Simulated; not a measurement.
# Cost against accuracy in the optics of MgI2, part 2 of 2

Settings are changed, step by step, from a base run on MgI2. The cell comes from an older database entry, whose edges can differ from later determinations, mostly by under a per cent.

DFT, PBE, plane-wave PAW, default files, scalar-relativistic, independent-particle optical response without local fields.

So far, electronic dielectric constant ε∞, mean over x, y and z (by symmetry where fewer were run): step 2 (spectrum) 5.00.

The database entry behind the starting cell has ideal inner coordinates that were not refined, so it need not match the best structure at ambient conditions.

In doubt: masses and optical values from hybrid runs of this build are listed as unsure, which bears on optical spectra.

### Step 6. Functional r2SCAN

The geometry of step 2 again, with the functional and the cutoff changed.

One rung up from the GGA: a meta-GGA.

This step: DFT, r2SCAN, plane-wave PAW, default files, scalar-relativistic, independent-particle optical response without local fields.

input.yaml

```yaml
crystal:
  lattice:
    - [4.14, 0.0, 0.0]
    - [-2.07, 3.5853451717, 0.0]
    - [0.0, 0.0, 6.88]
  atoms:
    - { symbol: I, position: [0.6666666667, 0.3333333333, 0.75] }
    - { symbol: I, position: [0.3333333333, 0.6666666667, 0.25] }
    - { symbol: Mg, position: [0.0, 0.0, 0.0] }
kpoints:
  mp_grid: { grid: [6, 6, 4] }
scf:
  occupations: { method: fixed }
hamiltonian:
  xc: r2scan
  pseudopotentials: { kind: paw }
output:
  optics:
    e_range: [0, 20]
    de: 0.05
    sigma: 0.15
    nscf_kmesh: { grid: [9, 9, 4] }
    bands: { spectra_wanted_up_to: 20 }
```

Total energies of two functionals don't compare. The cutoff isn't typed and follows the default for these files.

Started as:

```console
$ dft run input.yaml --threads 4 --pin off --max-ram 8192MiB --backend cpu --events-out ev --progress --plain --runs-dir out
```

Numbers of over 12 decimals in the logs are rounded to 6 here.

Output:

```text
[...]
Crystal: 3 atoms, lattice volume = 102.122 Å³
Basis set: ecut = 500 eV, 2575 PW (Γ), exchange–correlation on 128×128×216 points (64 copies of the dense FFT grid, shifted against one another)
Bands: 27, of which v1, the nominal top of the filled ones, is band 22 counted from 1 (21 counted from 0)
[...]
k-points: 24 of 144
[...]
SCF 1 converged in 10 iterations: F = -16986.109816 eV  dr2 = 4.97e-13
[...]
SCF converged after 10 iterations
Free energy (F): -16986.109816 eV
[...]
Fermi energy:    4.672879 eV
[...]
(head of the table of spectra)
# eps_inf(xx yy zz) = 4.460737 4.460737 4.398058
# eps_inf_bands = all
# eps_inf_summed_bands(xx yy zz) = 4.427726 4.427726 4.365212
# eps_inf_completed(xx yy zz) = 4.460737 4.460737 4.398058
# k_sum = mesh_cells
# eps2_relative_error = 0.0014
# eps_inf_relative_error = 0.0038
# f_sum_n_eff(xx yy zz) = 30.294371 30.294371 30.319985 of n_electrons = 44.000000
# f_sum_n_eff_momentum_only(xx yy zz) = 14.811212 14.811212 14.798461
# n_bands = 69
# n_bands_set_by = photon_energy
# valid_up_to_ev = 30.103051
# evaluated_top_ev = 111.100000
# all_electron_strengths = true
# band_completion = completed
# lanczos_steps = 6
# wanted_up_to_ev = 20.000000
# change_inside_cells = 0.0007 (estimated)
```

Run time: 67 s. Hardware: 4 threads of Arm Neoverse V1, shared host; peak memory 1.6 GiB; 4.4 min of CPU time.

Numbers from this step:

| Quantity | Value |
| --- | --- |
| electronic dielectric constant ε∞, mean over x, y and z (by symmetry where fewer were run) | 4.440 |
| absorption onset, first axis (α over 10⁴ cm⁻¹, or the direct gap if that lies higher) | 4.465 eV |
| main peak of Im epsilon, first axis | 7.476 eV |
| least direct gap on the mesh | 4.465 eV |
| spectra valid up to | 30.10 eV |
| program's estimate of the k-sum error in Im epsilon | 0.14 % |
| electrons in the f-sum | 30.29 |

The runs together, line E ∥ x or y. Table of Im ε, E ∥ x or y by photon energy; read off at these points:

```
photon energy (eV)  base run  functional r2SCAN
               3.0         0                  0
               4.0     0.929                  0
               5.0      8.34               1.37
               5.2      8.56               2.69
               5.6      8.81               6.95
               6.0      8.26               7.42
               7.0      9.68               8.45
               7.5      7.80               9.37
               8.0      6.80               8.05
               9.0      2.63               4.40
              10.0      2.26               2.55
              11.0      1.47               1.93
              12.0      1.01               1.31
              13.0     0.747              0.928
              14.0     0.545              0.704
              15.0     0.593              0.544
              16.0     0.419              0.536
              17.0     0.328              0.396
              18.0     0.326              0.331
              19.0     0.237              0.297
              20.0     0.193              0.222
```

ε∞ goes from 5.00 to 4.44, the least direct gap goes from 3.64 to 4.46 eV, the onset goes from 3.64 to 4.46 eV and the main peak goes from 7.08 to 7.48 eV, at 1.7 times the base run's time.

### Step 7. Static response with local fields, r2SCAN

Perturbation theory gives the static response with local fields and the functional's kernel, and it needs no empty bands.

This step: DFT, r2SCAN, plane-wave PAW, default files, scalar-relativistic, static field response by perturbation theory with local fields.

Edit input.yaml of step 6 so:

```diff
@@ -16,8 +16,2 @@
   pseudopotentials: { kind: paw }
-output:
-  optics:
-    e_range: [0, 20]
-    de: 0.05
-    sigma: 0.15
-    nscf_kmesh: { grid: [9, 9, 4] }
-    bands: { spectra_wanted_up_to: 20 }
+dielectric: {}
```

Output:

```text
[...]
Crystal: 3 atoms, lattice volume = 102.122 Å³
Basis set: ecut = 500 eV, 2575 PW (Γ), exchange–correlation on 128×128×216 points (64 copies of the dense FFT grid, shifted against one another)
Bands: 27, of which v1, the nominal top of the filled ones, is band 22 counted from 1 (21 counted from 0)
[...]
k-points: 47 of 144 (irreducible under 2 space group operations, time reversal used)
[...]
SCF 1 converged in 9 iterations: F = -16986.109816 eV  dr2 = 8.48e-12
[...]
DFPT response loops at Γ: preconditioner auto → Resta (q_TF=auto, 2.371 Å⁻¹)  ε∞=3.8 (no band partly filled); β = 1.00, the filter's whole step (`scf.mixing.beta` (0.50) is not read by the response loops at its default; to damp them type it under 1.00, their step now; it binds the ground state too); Broyden in place of MSR1
[...]
Bands: 23, of which v1, the nominal top of the filled ones, is band 22 counted from 1 (21 counted from 0)
k-points: 42 of 144 (irreducible under 4 space group operations)
[...]
SCF 1 converged in 3 iterations: F = -16986.096411 eV  dr2 = 1.94e-8
[...]
SCF converged after 9 iterations
Free energy (F): -16986.109816 eV
[...]
Fermi energy:    4.672878 eV
[...]
ε∞ (high-frequency dielectric tensor):
[...]
solved inside a basis spanned on kpoints, on 6×6×4 k-points, its susceptibility summed on 10×10×6: ε∞ is read to err by 1.3e-2, Z* by 2.3e-2 e (field_mesh: kpoints solves on kpoints); Z* is corrected for what the basis lacks
```

Elapsed: 85 s, on 4 threads; peak memory 1.6 GiB.

This step gave:

| Quantity | Value |
| --- | --- |
| electronic dielectric constant ε∞, mean over x, y and z (by symmetry where fewer were run) | 4.066 |

ε∞ with local fields:

```
4.18 0.00 0.00
0.00 4.18 0.00
0.00 0.00 3.85
```

Diagonal elements. Born, by row:

```
atom  Z*xx (e)  Z*yy (e)  Z*zz (e)
  I1    -1.235    -1.235    -0.866
  I2    -1.235    -1.235    -0.866
 Mg3      2.47      2.47     1.731
```

The principal values of the ε∞ with local fields are 3.85, 4.18 and 4.18.

### Step 8. Runs side by side

Missteps, static runs and runs along another axis are left out of this table.

Times are for 4 threads of Arm Neoverse V1, shared host. The series side by side:

```
no.                                                        run  electronic dielectric constant ε∞, mean over x, y and z (by symmetry where fewer were run)  least direct gap on the mesh (eV)    time  memory (GiB)
  1                                                   spectrum                                                                                       4.999                              3.642    39 s           1.3
  2  base functional on a coarse mesh, 6×6×4 (k not converged)                                                                                       4.906                              3.641   2.3 s          0.42
  3                             hybrid HSE06 (k not converged)                                                                                       4.146                              4.662  16 min           1.9
  4                                             functional LDA                                                                                       5.196                              3.366    39 s           1.3
  5                                          functional r2SCAN                                                                                       4.440                              4.465    67 s           1.6
```

### Step 9. What came out

| Property | Result |
| --- | --- |
| electronic dielectric constant ε∞, mean over x, y and z (by symmetry where fewer were run) (independent particles) | 5.00 |
| absorption onset, first axis (α over 10⁴ cm⁻¹, or the direct gap if that lies higher) | 3.64 eV |
| main peak of Im epsilon, first axis | 7.08 eV |
| centre of weight of the strongest loss peak in the window, first axis | 16.7 eV |
| photocurrent from vertical transitions in a film 500 nm thick on a perfect mirror (two passes), AM1.5G, no front reflection, all carriers collected | 0.216 mA/cm² |
| electronic dielectric constant ε∞, mean over x, y and z (by symmetry where fewer were run) (static response with local fields, r2SCAN) | 4.07 |

What this shows: ε∞ moves most in “hybrid HSE06, against base functional on a coarse mesh, 6×6×4” (-16 %), “functional r2SCAN” (-11 %) and “functional LDA” (+4 %). Absorption passes 10⁴ cm⁻¹ from the direct gap on, 3.64 eV, in the ultraviolet, so the visible is passed. Across the runs of step 8 the electronic dielectric constant ε∞, mean over x, y and z (by symmetry where fewer were run) runs from 4.15 (hybrid HSE06 (k not converged)) to 5.20 (functional LDA), while the wall time spans a factor of 424. In the base spectrum excitons and phonon-assisted transitions are missing, and so are local fields; PBE gaps are as a rule too small, which pulls the onset down and ε∞ up. In the base run ε includes the program's bounded estimate of what the bands above those summed add. Spin-orbit coupling is left out although heavy atoms are present.

[Logs are printed without paths, hosts, clocks, repeated set-up lines and the standing remarks that a program may print on its own settings, such as how far it seeks lower states.]

[Hosts, paths, dates, database ids (printed as entryN), source tags and the programs' standing remarks are cut or masked in the printed files.]
